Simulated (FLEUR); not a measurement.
**Collinear magnetic orders of LaMnO3 with FLEUR**

Aim: find out whether LaMnO3 carries moments, and which collinear order costs least.

Program: FLEUR MaX-R8.1. Level of theory: PBE with U = 4 eV on Mn d; all-electron FLAPW, Dirac cores, scalar-relativistic bands. Results are calculated unless marked as measured.

Most raw output is cut from this account.

## Step 1: The structure

Symmetry: R-3c, No. 167, trigonal system. Conventional cell: a = 5.501 Å, b = 5.501 Å, c = 13.276 Å, α = 90.00°, β = 90.00°, γ = 120.00°. Nearest to La lie 12 O at 2.44 to 3.06 Å. Nearest to Mn lie 6 O at 1.96 Å. O has 2 Mn at 1.96 Å and 4 La at 2.44 to 3.06 Å nearest. Farther neighbours and most contacts between anions are not listed.

As a file:

```cif
data_structure
_symmetry_space_group_name_H-M 'P 1'
_symmetry_Int_Tables_number 1
_cell_length_a 5.4470
_cell_length_b 5.4470
_cell_length_c 5.4470
_cell_angle_alpha 60.655
_cell_angle_beta 60.655
_cell_angle_gamma 60.655
_cell_volume 115.97
loop_
_atom_site_label
_atom_site_type_symbol
_atom_site_fract_x
_atom_site_fract_y
_atom_site_fract_z
_atom_site_occupancy
La1 La 0.75000 0.75000 0.75000 1
La2 La 0.25000 0.25000 0.25000 1
Mn3 Mn 0.00000 0.00000 0.00000 1
Mn4 Mn 0.50000 0.50000 0.50000 1
O5 O 0.80670 0.69330 0.25000 1
O6 O 0.25000 0.80670 0.69330 1
O7 O 0.69330 0.25000 0.80670 1
O8 O 0.19330 0.30670 0.75000 1
O9 O 0.75000 0.19330 0.30670 1
O10 O 0.30670 0.75000 0.19330 1
```

## Step 2: Order 1, typed as ferro ++

The parallel start comes first: it shows whether parallel moments hold. A Hubbard U acts on the open shell, since semilocal functionals spread its electrons too much.

inpgen writes inp.xml from crystal.txt; cutoffs, mixing, functional, smearing and local orbitals are then set in the file. The k list default-1 (kpts.xml, not shown) is a Γ-centred 8×8×8 mesh; where the ranks do not divide the number of points, some are split in two of half the weight.

The input, inp.xml:

```
<?xml version="1.0" encoding="UTF-8" standalone="no"?>
<fleurInput fleurInputVersion="0.39">
   <comment>
      LaMnO3
   </comment>
   <calculationSetup>
      <cutoffs Kmax="4.4" Gmax="13.2" GmaxXC="13.2" numbands="0"/>
      <scfLoop itmax="120" minDistance="0.0001" maxIterBroyd="15" imix="Anderson" alpha="0.05" precondParam="0.0" spinf="2.0" sdNocoIR="T"/>
      <coreElectrons ctail="T" frcor="F" kcrel="0" coretail_lmax="0"/>
      <xcFunctional name="pbe" relativisticCorrections="F"/>
      <magnetism jspins="2"/>
      <soc l_soc="F" theta="0.0" phi="0.0" spav="F"/>
      <expertModes spex="0" secvar="F"/>
      <geometryOptimization l_f="F" forcealpha="1.0" forcemix="BFGS" epsdisp="0.00001" epsforce="0.00001"/>
      <ldaU l_linMix="F" mixParam="0.05" spinf="1.0"/>
   </calculationSetup>
   <cell>
      <bzIntegration valenceElectrons="88.0" mode="hist" fermiSmearingEnergy="0.00183747">
         <kPointListSelection listName="default-1"/>
         <xi:include xmlns:xi="http://www.w3.org/2001/XInclude" href="kpts.xml"> </xi:include>
      </bzIntegration>
      <xi:include xmlns:xi="http://www.w3.org/2001/XInclude" href="sym.xml"> </xi:include>
      <bulkLattice scale="1.0">
         <bravaisMatrix>
            <row-1>    5.1975027331376342     3.0007796020895179     8.3626680100002098</row-1>
            <row-2>   -5.1975027331376342     3.0007796020895179     8.3626680100002098</row-2>
            <row-3>    0.0000000000000000    -6.0015592041790358     8.3626680100002098</row-3>
         </bravaisMatrix>
      </bulkLattice>
   </cell>
   <atomSpecies>
      <species name="Lanthanum (La)" element="La" atomicNumber="57">
         <mtSphere radius="2.8" gridPoints="925" logIncrement="0.014"/>
         <atomicCutoffs lmax="10" lnonsphr="8"/>
         <electronConfig flipSpins="F">
            <coreConfig>(1s1/2) (2s1/2) (2p1/2) (2p3/2) (3s1/2) (3p1/2) (3p3/2) (4s1/2) (3d3/2) (3d5/2) (4p1/2) (4p3/2) (4d3/2) (4d5/2)</coreConfig>
            <valenceConfig>(5s1/2) (5p1/2) (5p3/2) (6s1/2) (5d3/2) (5d5/2)</valenceConfig>
            <stateOccupation state="(5d3/2)" spinUp="0.200000" spinDown="0.200000"/>
            <stateOccupation state="(5d5/2)" spinUp="0.300000" spinDown="0.300000"/>
         </electronConfig>
         <energyParameters s="6" p="6" d="5" f="4"/>
         <lo type="SCLO" l="0" n="5" eDeriv="0"/>
         <lo type="SCLO" l="1" n="5" eDeriv="0"/>
      </species>
      <species name="Manganese 4.501" element="Mn" atomicNumber="25">
         <mtSphere radius="2.31" gridPoints="763" logIncrement="0.016"/>
         <atomicCutoffs lmax="8" lnonsphr="6"/>
         <electronConfig flipSpins="F">
            <coreConfig>(1s1/2) (2s1/2) (2p1/2) (2p3/2)</coreConfig>
            <valenceConfig>(3s1/2) (3p1/2) (3p3/2) (4s1/2) (3d3/2) (3d5/2)</valenceConfig>
            <stateOccupation state="(3d3/2)" spinUp="1.7505" spinDown="0.2495"/>
            <stateOccupation state="(3d5/2)" spinUp="3.0" spinDown="0.0"/>
         </electronConfig>
         <energyParameters s="4" p="4" d="3" f="4"/>
         <ldaU l="2" U="4.0" J="0.0" l_amf="F"/>
         <lo type="SCLO" l="0" n="3" eDeriv="0"/>
         <lo type="SCLO" l="1" n="3" eDeriv="0"/>
      </species>
      <species name="Oxygen (O)" element="O" atomicNumber="8">
         <mtSphere radius="1.3" gridPoints="431" logIncrement="0.024"/>
         <atomicCutoffs lmax="6" lnonsphr="4"/>
         <electronConfig flipSpins="F">
            <coreConfig>(1s1/2)</coreConfig>
            <valenceConfig>(2s1/2) (2p1/2) (2p3/2)</valenceConfig>
            <stateOccupation state="(2p1/2)" spinUp="0.666667" spinDown="0.666667"/>
            <stateOccupation state="(2p3/2)" spinUp="1.333333" spinDown="1.333333"/>
         </electronConfig>
         <energyParameters s="2" p="2" d="3" f="4"/>
      </species>
   </atomSpecies>
   <atomGroups>
      <atomGroup species="Lanthanum (La)">
         <relPos label="                   1">-1.000/4.000 -1.000/4.000 -1.000/4.000</relPos>
         <relPos label="                   2">1.000/4.000 1.000/4.000 1.000/4.000</relPos>
         <force calculate="T" relaxXYZ="TTT"/>
      </atomGroup>
      <atomGroup species="Manganese 4.501">
         <relPos label="                   3">.0000000000 .0000000000 .0000000000</relPos>
         <relPos label="                   4">1.000/2.000 1.000/2.000 1.000/2.000</relPos>
         <force calculate="T" relaxXYZ="TTT"/>
      </atomGroup>
      <atomGroup species="Oxygen (O)">
         <relPos label="                   5">-.1933000000 -.3067000000 1.000/4.000</relPos>
         <relPos label="                   6">1.000/4.000 -.1933000000 -.3067000000</relPos>
         <relPos label="                   7">-.3067000000 1.000/4.000 -.1933000000</relPos>
         <relPos label="                   8">.1933000000 .3067000000 -1.000/4.000</relPos>
         <relPos label="                   9">-1.000/4.000 .1933000000 .3067000000</relPos>
         <relPos label="                  10">.3067000000 -1.000/4.000 .1933000000</relPos>
         <force calculate="T" relaxXYZ="TTT"/>
      </atomGroup>
   </atomGroups>
   <output dos="F" band="F" slice="F">
      <bandDOS minEnergy="-.5*Htr" maxEnergy="0.5*Htr" sigma="0.015" storeEVData="T"/>
      <plotting iplot="0" polar="F">
         <plot TwoD="T" vec1="  1.0  0.0  0.0" vec2="  0.0  1.0  0.0" vec3="  0.0  0.0  1.0" zero="  0.0  0.0  0.0" file="plot"/>
      </plotting>
      <moessbauerParams electricFieldGradient="F" isomerShift="F" coreHyperfine="F" valenceHyperfine="F"/>
   </output>
</fleurInput>
```

The input, crystal.txt:

```
LaMnO3
&input film=F cartesian=F /
2.75040000002  1.58794418039  4.42533333330
-2.75040000002  1.58794418039  4.42533333330
0.00000000000  -3.17588836078  4.42533333330
1.8897261246
1.0 1.0 1.0

10
57 0.75000000000  0.75000000000  0.75000000000
57 0.25000000000  0.25000000000  0.25000000000
25 0.00000000000  0.00000000000  0.00000000000 : 4.501
25 0.50000000000  0.50000000000  0.50000000000 : 4.501
8 0.80670000000  0.69330000000  0.25000000000
8 0.25000000000  0.80670000000  0.69330000000
8 0.69330000000  0.25000000000  0.80670000000
8 0.19330000000  0.30670000000  0.75000000000
8 0.75000000000  0.19330000000  0.30670000000
8 0.30670000000  0.75000000000  0.19330000000

&kpt div1=8 div2=8 div3=8 gamma=T /
```

Launch:

```
> OMP_NUM_THREADS=1 inpgen -f crystal.txt > inpgen.log  # inp.xml is then edited as shown
> OMP_NUM_THREADS=1 mpirun -n 8 fleur_MPI > fleur.log
```

The job ended after 3.8 min (8 MPI ranks of AMD EPYC 7R43, shared host; peak memory 1.2 GiB).

Spin moment in the muffin-tin sphere by atom:

| atom | spin moment in the muffin-tin sphere (μB) |
| --- | --- |
| La1 | 0.03 |
| La2 | 0.03 |
| Mn3 | 3.88 |
| Mn4 | 3.88 |
| O5 | -0.01 |
| O6 | -0.01 |
| O7 | -0.01 |
| O8 | -0.01 |
| O9 | -0.01 |
| O10 | -0.01 |

Numbers from this step:

| Property | Result |
| --- | --- |
| free energy | -537817.3200 eV |
| program's band gap on this mesh (in a metal only a level spacing) | 0 eV |
| magnetization | 8 μB |
| final state | ferromagnetic |

After 19 cycles the largest moment stands at 3.88 μB.

## Step 3: Start 2: antiferro +-

Reversing part of the moments tests the sign of the couplings between them.

Edit inp.xml of step 2 so:

```diff
@@ -58,2 +58,16 @@
       </species>
+      <species name="Manganese -4.501" element="Mn" atomicNumber="25">
+         <mtSphere radius="2.31" gridPoints="763" logIncrement="0.016"/>
+         <atomicCutoffs lmax="8" lnonsphr="6"/>
+         <electronConfig flipSpins="F">
+            <coreConfig>(1s1/2) (2s1/2) (2p1/2) (2p3/2)</coreConfig>
+            <valenceConfig>(3s1/2) (3p1/2) (3p3/2) (4s1/2) (3d3/2) (3d5/2)</valenceConfig>
+            <stateOccupation state="(3d3/2)" spinUp="0.2495" spinDown="1.7505"/>
+            <stateOccupation state="(3d5/2)" spinUp="0.0" spinDown="3.0"/>
+         </electronConfig>
+         <energyParameters s="4" p="4" d="3" f="4"/>
+         <ldaU l="2" U="4.0" J="0.0" l_amf="F"/>
+         <lo type="SCLO" l="0" n="3" eDeriv="0"/>
+         <lo type="SCLO" l="1" n="3" eDeriv="0"/>
+      </species>
       <species name="Oxygen (O)" element="O" atomicNumber="8">
@@ -78,2 +92,5 @@
          <relPos label="                   3">.0000000000 .0000000000 .0000000000</relPos>
+         <force calculate="T" relaxXYZ="TTT"/>
+      </atomGroup>
+      <atomGroup species="Manganese -4.501">
          <relPos label="                   4">1.000/2.000 1.000/2.000 1.000/2.000</relPos>
```

Edit crystal.txt of step 2 so:

```diff
@@ -12,3 +12,3 @@
 25 0.00000000000  0.00000000000  0.00000000000 : 4.501
-25 0.50000000000  0.50000000000  0.50000000000 : 4.501
+25 0.50000000000  0.50000000000  0.50000000000 : -4.501
 8 0.80670000000  0.69330000000  0.25000000000
```

It took 7.9 min on 8 MPI ranks; peak memory 1.4 GiB; 63 min of CPU time.

Spin moment in the muffin-tin sphere by atom:

| atom | spin moment in the muffin-tin sphere (μB) |
| --- | --- |
| La1 | 0.00 |
| La2 | 0.00 |
| Mn3 | 3.68 |
| Mn4 | -3.68 |
| O5 | 0.00 |
| O6 | 0.00 |
| O7 | 0.00 |
| O8 | 0.00 |
| O9 | 0.00 |
| O10 | 0.00 |

Numbers from this step:

```
free energy                                                       : -537816.2314 eV
program's band gap on this mesh (in a metal only a level spacing) : 0.001578 eV
magnetization                                                     : 0 μB
final state                                                       : antiferromagnetic
```

It lies 544 meV a seeded atom over the first start, and its largest moment is 3.68 μB against 3.88 μB.

## Step 4: Energies of the orders

Free energies are divided by the number of seeded atoms.

Orders:

| start | final state | typed order kept | energy over the lowest (meV a seeded atom) | largest sphere moment (μB) | net moment (μB a primitive cell) | mesh matched | CPU time (s) |
| --- | --- | --- | --- | --- | --- | --- | --- |
| ferro ++ | ferromagnetic | yes | 0 | 3.881 | 8 | yes | 1711 |
| antiferro +- | antiferromagnetic | yes | 544.3 | 3.682 | 0 | yes | 3779 |

## Step 5: Spin–orbit coupling, moments along [001]

Spin–orbit coupling ties the spins to the lattice and lets orbital moments form.

A new self-consistent run of the start ferro ++, with the moments along z.

Edit inp.xml of step 2 so:

```diff
@@ -6,3 +6,3 @@
    <calculationSetup>
-      <cutoffs Kmax="4.4" Gmax="13.2" GmaxXC="13.2" numbands="0"/>
+      <cutoffs Kmax="4.4" Gmax="13.2" GmaxXC="13.2" numbands="288"/>
       <scfLoop itmax="120" minDistance="0.0001" maxIterBroyd="15" imix="Anderson" alpha="0.05" precondParam="0.0" spinf="2.0" sdNocoIR="T"/>
@@ -11,3 +11,3 @@
       <magnetism jspins="2"/>
-      <soc l_soc="F" theta="0.0" phi="0.0" spav="F"/>
+      <soc l_soc="T" theta="0.0" phi="0.0" spav="F"/>
       <expertModes spex="0" secvar="F"/>
@@ -78,2 +78,5 @@
          <relPos label="                   3">.0000000000 .0000000000 .0000000000</relPos>
+         <force calculate="T" relaxXYZ="TTT"/>
+      </atomGroup>
+      <atomGroup species="Manganese 4.501">
          <relPos label="                   4">1.000/2.000 1.000/2.000 1.000/2.000</relPos>
```

Edit crystal.txt of step 2 so:

```diff
@@ -20,2 +20,3 @@
 
+&soc 0.0000000 0.0000000 /
 &kpt div1=8 div2=8 div3=8 gamma=T /
```

The job ended after 37 min (8 MPI ranks; peak memory 3.6 GiB).

Spin moment in the muffin-tin sphere by atom:

```csv
atom,spin moment in the muffin-tin sphere (μB)
La1,0.03
La2,0.03
Mn3,3.88
Mn4,3.88
O5,-0.01
O6,-0.01
O7,-0.01
O8,-0.01
O9,-0.01
O10,-0.01
```

This step gave:

```
free energy                                                       : -537817.6997 eV
program's band gap on this mesh (in a metal only a level spacing) : 0.001299 eV
magnetization                                                     : 7.999 μB
final state                                                       : ferromagnetic
orbital moment along the spin                                     : -0.01259 μB
```

Orbital moment in the sphere, along the spin axis by atom:

```csv
atom,"orbital moment in the sphere, along the spin axis (μB)"
La1,-0.0014
La2,-0.0014
Mn3,-0.0126
Mn4,-0.0126
O5,0.0007
O6,0.0007
O7,0.0007
O8,0.0007
O9,0.0007
O10,0.0007
```

## Step 6: Results

```
lowest state found                                                          : ferromagnetic (typed ferro ++)
largest site spin moment                                                    : 3.88 μB
next finished state                                                         : antiferromagnetic, 544 meV a seeded atom higher
orbital moment on the atom of largest spin, along its spin (spin–orbit run) : -0.0126 μB
```

What this shows: The lowest state found is ferromagnetic, reached from the start ferro ++, with moments up to 3.88 μB. The next finished state costs 544 meV a seeded atom. On the atom of largest spin the orbital moment is almost quenched. Only 2 starts were tried; other patterns of signs, canted and longer-period orders were not.

[Logs and program files are shortened in this print: banners, set-up blocks, solver, clock and traceback lines can be left out without a mark of their own.]

[Logs are printed without paths, hosts, clocks, repeated set-up lines and the standing remarks that a program may print on its own settings, such as how far it seeks lower states.]

[Hosts, paths, dates, database ids (printed as entryN), source tags and the programs' standing remarks are cut or masked in the printed files.]

[Where a cell is said to come from a database of computed structures, the database is the Materials Project.]
